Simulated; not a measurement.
**PbO2 (P4_2/mnm) as a reference phase**

A reference phase for chemical potentials: PbO2 (P4_2/mnm).

Program: an electronic-structure code. Level of theory: plane-wave PAW DFT, r2SCAN; relaxation of a reference phase for chemical potentials; PAW set soft_1. Results are calculated unless marked as measured.

## Step 1: Set-up

It takes space group P4_2/mnm (No. 136, tetragonal). Conventional cell: a = 4.995 Å, b = 4.995 Å, c = 3.409 Å, α = 90.00°, β = 90.00°, γ = 90.00°. Nearest to Pb lie 6 O at 2.17 to 2.18 Å. Nearest to O lie 3 Pb at 2.17 to 2.18 Å. Farther neighbours and most contacts between anions are not listed.

## Step 2: Reference phase

Lattice and positions are set free, within the symmetry that the program keeps.

r2scan/input.yaml

```yaml
crystal:
  lattice:
    - [4.9949599, 0.0, 0.0]
    - [0.0, 4.9949599, 0.0]
    - [0.0, 0.0, 3.409001]
  atoms:
    - { symbol: Pb, position: [0.0, 0.0, 0.0] }
    - { symbol: Pb, position: [0.5, 0.5, 0.5] }
    - { symbol: O, position: [0.30742896, 0.30742896, 0.0] }
    - { symbol: O, position: [0.19257104, 0.80742896, 0.5] }
    - { symbol: O, position: [0.80742896, 0.19257104, 0.5] }
    - { symbol: O, position: [0.69257104, 0.69257104, 0.0] }
basis:
  ecutwfc: 500
  xc_grid: 2
hamiltonian:
  xc: r2scan
  pseudopotentials: { kind: paw, paw: { folder: soft_1 } }
kpoints:
  mp_grid: { grid: [8, 8, 11] }
scf:
  occupations: { method: fermi_dirac, width: 0.05 }
  max_iter: 150
output:
  forces: true
  stress: true
relax:
  f_tol: 0.01
  max_steps: 60
  cell: {}
checkpoint:
  write: "../r2scan.run"
  compress: false
  write_wavefunctions: false
  write_every: 100000
```

Started as:

```bash
$ dft run input.yaml --threads 4 --pin off --max-ram 6594MiB --backend cpu --events-out ev --progress --plain --runs-dir out
```

Numbers of over 12 decimals in the logs are rounded to 6 here.

What it wrote:

```text
[... repeated set-up lines and file paths are left out, and long positions are rounded to six places ...]
Engine: dft, aarch64-unknown-linux-gnu
Pseudopotentials: kind: paw
Pseudopotential: Pb, paw, valence charge 14, recommended cutoff 500 eV (meta_gga), soft_1/Pb.paw
Pseudopotential: O, paw, valence charge 6, recommended cutoff 500 eV (meta_gga), soft_1/O.paw
Functional definition: r2SCAN
  parameter k0 = 0.174
  parameter k1 = 0.065
  parameter a1 = 4.9479
  exchange = r2scan_x(k0 = k0, k1 = k1, a1 = a1)
  correlation = r2scan_c
Crystal: 6 atoms, lattice volume = 85.053 Å³
Basis set: ecut = 500 eV, 2153 PW (Γ), exchange–correlation on 80×80×50 points (8 copies of the dense FFT grid, shifted against one another)
Bands: 32, of which v1, the nominal top of the filled ones, is band 26 counted from 1 (25 counted from 0)
Symmetry: 16 space group operations
Space group: P42/mnm (ITA 136), of the structure as read, at distance tolerance 4.4e-5 Å
k-points: 90 of 704
Non-local potential: Pb, projectors of the file, l = 0: 2, l = 1: 2, l = 2: 2, l = 3: 1
Non-local potential: O, projectors of the file, l = 0: 2, l = 1: 2, l = 2: 1
PAW form: soft (Blöchl's): semilocal exchange-correlation on the pseudo side does not see the compensation charge
PAW frozen core: Pb, regenerated for the run's functional (the file was generated under x = pbe(κ = 0.804, μ = 0.219515), c = pbe(β = 0.066725))
PAW frozen core: O, regenerated for the run's functional (the file was generated under x = pbe(κ = 0.804, μ = 0.219515), c = pbe(β = 0.066725))
PAW one-centre angular grid: Pb, 590 points (default); XC on 160 Gauss nodes
PAW one-centre angular grid: O, 302 points (default); XC on 160 Gauss nodes
Initial density: superposition of atomic densities (chi_scale 0.1, normalization cell, long waves kept (reshape's long-wave potential 0.00 eV rms))
Initial wavefunctions: pseudopotential atomic-orbital guess
Functional: x = r2scan, c = r2scan; τ floored in thin density (d = 2e-4 eV/Å³)
SCF iter   1: F=—  HF=-26116.327088 eV  |F-HF|=—  |Δ(HF+E_count)|=         —  Δρ=8.62e-2  dr2=5.21e0  dr2_τ=4.81e-1  ethr=3.10e-3  ⟨swp⟩=6.3  Hψ=12685  notcnv=0
preconditioner: auto → Resta (q_TF=auto, 2.513 Å⁻¹)  ε∞=3.8  [insulator: Δε(μ)=0.327 eV  Ē_g=17.379 eV  σ=0.050 eV  W_gap=0.91  n_scr=18 (ndim 8)  ℏωp=29.0 eV  f_vac=0.000  D(μ)=0.06/eV (n_scr^D=0)  ε∞_Penn≈3.8]
SCF iter   2: F=—  HF=-26115.491759 eV  |F-HF|=—  |Δ(HF+E_count)|=   8.35e-1  Δρ=4.20e-2  dr2=7.52e-1  dr2_τ=1.00e-1  ethr=3.10e-3  ⟨swp⟩=2.8  Hψ=6539  notcnv=0  defer=149
SCF iter   3: F=—  HF=-26115.524071 eV  |F-HF|=—  |Δ(HF+E_count)|=   3.23e-2  Δρ=1.63e-2  dr2=1.60e-1  dr2_τ=1.11e-2  ethr=1.45e-3  ⟨swp⟩=2.1  Hψ=3125  notcnv=0  defer=149
SCF iter   4: F=—  HF=-26115.515800 eV  |F-HF|=—  |Δ(HF+E_count)|=   8.27e-3  Δρ=3.10e-3  dr2=5.11e-3  dr2_τ=5.01e-4  ethr=3.07e-4  ⟨swp⟩=4.0  Hψ=5671  notcnv=0  defer=149
SCF iter   5: F=—  HF=-26115.521607 eV  |F-HF|=—  |Δ(HF+E_count)|=   5.81e-3  Δρ=8.04e-4  dr2=6.69e-4  dr2_τ=2.78e-5  ethr=9.82e-6  ⟨swp⟩=2.9  Hψ=6023  notcnv=0  defer=149
SCF iter   6: F=—  HF=-26115.521626 eV  |F-HF|=—  |Δ(HF+E_count)|=   1.94e-5  Δρ=2.18e-4  dr2=4.85e-5  dr2_τ=3.03e-6  ethr=1.29e-6  ⟨swp⟩=2.5  Hψ=4617  notcnv=0  defer=149
SCF iter   7: F=—  HF=-26115.521623 eV  |F-HF|=—  |Δ(HF+E_count)|=   2.49e-6  Δρ=6.17e-5  dr2=4.73e-6  dr2_τ=1.13e-7  ethr=9.32e-8  ⟨swp⟩=3.0  Hψ=5739  notcnv=0  defer=149
SCF iter   8: F=—  HF=-26115.521624 eV  |F-HF|=—  |Δ(HF+E_count)|=   2.12e-7  Δρ=1.96e-5  dr2=5.21e-7  dr2_τ=1.62e-8  ethr=9.10e-9  ⟨swp⟩=2.9  Hψ=5627  notcnv=0  defer=149
SCF iter   9: F=-26115.521624 eV  HF=-26115.521624 eV  |F-HF|=1.48e-8  |Δ(HF+E_count)|=   6.85e-9  Δρ=5.87e-6  dr2=4.49e-8  dr2_τ=1.11e-9  ethr=1.92e-10  ⟨swp⟩=5.7  Hψ=11553  notcnv=0
SCF 1 converged in 9 iterations: F = -26115.521624 eV  dr2 = 4.49e-8
  greatest PAW one-centre occupation: 0.986 electrons in one spin orbital (limit 2), on the Pb atom at site 1 (counted from 0), in its partial waves of l = 2
relax step   1: F+E_penalty+E_count = -26115.52162365 eV  Δ(F+E_penalty+E_count) = +0.000e0 eV  max|allowed force component| = 3.146e-3 eV/Å  Δτ_max = 0.0000 Å  P = -0.626 GPa  Ω = 85.053 Å³  (9 SCF iters, dr2 threshold 1.00e-7 eV, accepted)
[... the SCF cycles and remarks between the steps are left out from here to the last step ...]
relax step   2: F+E_penalty+E_count = -26115.52251938 eV  Δ(F+E_penalty+E_count) = -8.957e-4 eV  max|allowed force component| = 6.500e-4 eV/Å  Δτ_max = 0.0011 Å  P = +0.086 GPa  Ω = 84.644 Å³  energy of the carried Pulay correction = +1.906e-4 eV  (5 SCF iters, dr2 threshold 6.00e-7 eV, accepted)
relax step   3: F+E_penalty+E_count = -26115.52252696 eV  Δ(F+E_penalty+E_count) = -7.573e-6 eV  max|allowed force component| = 5.072e-3 eV/Å  Δτ_max = 0.0006 Å  P = +0.010 GPa  Ω = 84.679 Å³  energy of the carried Pulay correction = +1.718e-4 eV  (5 SCF iters, dr2 threshold 7.54e-8 eV, accepted)
Initial wavefunctions: pseudopotential atomic-orbital guess (no wavefunctions were taken with the density)
iter 1 solved again at ethr=6.32e-8 eV; its pass at ethr=3.10e-3 eV (dr2=3.29e-5 eV) is discarded
SCF iter   1: F=—  HF=-26115.522353 eV  |F-HF|=—  |Δ(HF+E_count)|=         —  Δρ=1.39e-5  dr2=2.54e-8  dr2_τ=5.54e-8  ethr=6.32e-8  ⟨swp⟩=4.2  Hψ=22932  notcnv=0
SCF iter   2: F=—  HF=-26115.522353 eV  |F-HF|=—  |Δ(HF+E_count)|=   1.55e-7  Δρ=7.08e-6  dr2=6.73e-9  dr2_τ=4.63e-9  ethr=4.89e-11  ⟨swp⟩=3.5  Hψ=6455  notcnv=0
SCF iter   3: F=—  HF=-26115.522353 eV  |F-HF|=—  |Δ(HF+E_count)|=   8.46e-9  Δρ=1.85e-6  dr2=1.28e-9  dr2_τ=4.02e-10  ethr=1.29e-11  ⟨swp⟩=2.3  Hψ=5249  notcnv=0
SCF iter   4: F=—  HF=-26115.522353 eV  |F-HF|=—  |Δ(HF+E_count)|=  5.24e-10  Δρ=4.34e-7  dr2=2.68e-10  dr2_τ=8.34e-12  ethr=2.45e-12  ⟨swp⟩=2.0  Hψ=5223  notcnv=0
SCF iter   5: F=-26115.522353 eV  HF=-26115.522353 eV  |F-HF|=0.00e0  |Δ(HF+E_count)|=  1.82e-11  Δρ=9.52e-8  dr2=1.32e-11  dr2_τ=1.79e-12  ethr=1.00e-12  ⟨swp⟩=5.6  Hψ=11330  notcnv=0
SCF 4 converged in 5 iterations: F = -26115.522353 eV  dr2 = 1.32e-11
relax step   4: F+E_penalty+E_count = -26115.52235283 eV  Δ(F+E_penalty+E_count) = +1.741e-4 eV  max|allowed force component| = 5.083e-3 eV/Å  Δτ_max = 0.0000 Å  P = +0.011 GPa  Ω = 84.679 Å³  stress off target by 2.78e-2 GPa  SCF on the basis re-selected at this cell (its energy is not comparable with the rows above)  (5 SCF iters)
basis re-selected at this cell: Δ(F+E_penalty+E_count) = +1.741e-4 eV, ΔP = +0.001 GPa vs the last step (what re-selecting the basis moved, of the pressure what is left beyond the Pulay correction that the steps carried, after the strain that the cell walked [...]
SCF converged after 5 iterations
Free energy (F): -26115.522353 eV
Harris-Foulkes:  -26115.522353 eV  (|F-HF|=0.00e0)
Internal energy: -26115.519739 eV  (E = F + TS)
E sigma→0 (E₀):  -26115.521046 eV
Entropy (-TS):   -0.002614 eV (-0.436 meV/atom)
Fermi energy:    7.699398 eV
--- Per-component energies (eV) ---
  E_band       = -115.699766
  E_kinetic    = 1264.996869
  E_local      = -3354.507439  (includes V_loc(G=0)·N_el)
  E_nonlocal   = 837.347373
  E_hartree    = 1281.686449
  E_xc         = -655.360635
  E_vxc        = -690.485387  (∫ρ·V_xc dr)
  E_paw        = -21531.628245  (= ΣΔE_a)
  E_vpaw       = -782.599573  (= ΣTr[D̂ρ^β])
  E_aug_tail   = 0.001093  (compensation charges beyond the density's cutoff)
  E_vtau       = 46.174536  (kinetic-family band-sum trace: ∫τ·v_τ [+ j·A + Jᵃ·Aᵃ] dr)
  E_ewald      = -3959.858042
  E_core_change = 1.802839  (= ΣΔE_core)
  E_smearing   = -0.002614  (= −TS)
  E_closure    = 0.000000  (closes the sum)
  Σ components = -26115.522353   (vs F -26115.522353, Δ=0.00e0)
--- Forces (eV/Å), atoms counted from 1 ---
  atom   1  Pb     0.00000000     0.00000000     0.00000000
  atom   2  Pb     0.00000000     0.00000000     0.00000000
  atom   3  O     -0.00508256    -0.00508256     0.00000000
  atom   4  O      0.00508256    -0.00508256     0.00000000
  atom   5  O     -0.00508256     0.00508256     0.00000000
  atom   6  O      0.00508256     0.00508256     0.00000000
  max |Σ_I F_I| component: 5.20e-18 eV/Å
--- Stress (GPa, compression-positive) ---
        0.003177       0.000000       0.000000
        0.000000       0.003177       0.000000
        0.000000       0.000000       0.027765
  P = ⅓ Tr σ = 0.0114 GPa (0.114 kbar)
--- Relaxed structure (3 steps of the walk, 3 accepted, 1 SCFs on fresh bases) ---
  F+E_penalty+E_count = -26115.52235283 eV   max|allowed force component| = 5.083e-3 eV/Å   (the final SCF, on the basis selected at the relaxed cell)
  cell:  # Å, volume = 84.6795 Å³
    - [4.987475, 0, 0.0]
    - [0, 4.987475, 0.0]
    - [0.0, 0.0, 3.404213]
  atoms:
    - { symbol: Pb, position: [0, 0, 0.0] }
    - { symbol: Pb, position: [0.5, 0.5, 0.5] }
    - { symbol: O, position: [0.307356, 0.307356, 0.0] }
    - { symbol: O, position: [0.192644, 0.807356, 0.5] }
    - { symbol: O, position: [0.807356, 0.192644, 0.5] }
    - { symbol: O, position: [0.692644, 0.692644, 0.0] }
```

The job ended after 33 s (4 threads of Arm Neoverse V1, shared host; peak memory 0.58 GiB).

Step by step:

```
step  energy less that of the first step (eV)  largest force component (eV/Å)  pressure (GPa)  volume (Å³)
   1                                   0.0000                          0.0031           -0.63        85.05
   2                                  -0.0009                          0.0006            0.09        84.64
   3                                  -0.0009                          0.0051            0.01        84.68
  4*                                  -0.0007                          0.0051            0.01        84.68
```

Relaxation steps marked * repeat the geometry before them on a plane-wave basis chosen anew for their cell, so energy and pressure can jump there.

The run keeps the 16 symmetry operations that it works with, so distortions that break them were not tested.

```
conventional cell, symmetrised  before  after  change
                         a (Å)   4.995  4.987  -0.1 %
                         b (Å)   4.995  4.987  -0.1 %
                         c (Å)   3.409  3.404  -0.1 %
              volume (Å³/atom)   14.18  14.11  -0.4 %
```

Final coordinates:

```xyz
6
Lattice="4.9875 0.0000 0.0000 0.0000 4.9875 0.0000 0.0000 0.0000 3.4042" Properties=species:S:1:pos:R:3 pbc="T T T"
Pb    0.0000    0.0000    0.0000
Pb    2.4937    2.4937    1.7021
O     1.5329    1.5329    0.0000
O     0.9608    4.0267    1.7021
O     4.0267    0.9608    1.7021
O     3.4545    3.4545    0.0000
```

This step gave:

```yaml
energy_per_atom_on_the_program_s_zero: -4352.5868 eV
```

The cell shrank by 0.4 % in volume.

## Step 3: Results

```yaml
formation_energy_from_pb_fcc_and_o_o2_molecule: -0.957 eV/atom
volume_per_atom_start_and_end: 14.18 and 14.11 Å³
cell_vectors_at_the_end_lengths: 4.987, 4.987, 3.404 Å
```

In words: The cell shrank by 0.4 % in volume. The energy per atom is on the program's own zero and has a meaning only in differences between runs alike.

[Logs are printed without paths, hosts, clocks, repeated set-up lines and the standing remarks that a program may print on its own settings, such as how far it seeks lower states.]

[Elemental Th, Pa, Ac and Ra were run at their measured lattice, without relaxation.]

[Hosts, paths, dates, database ids (printed as entryN), source tags and the programs' standing remarks are cut or masked in the printed files.]
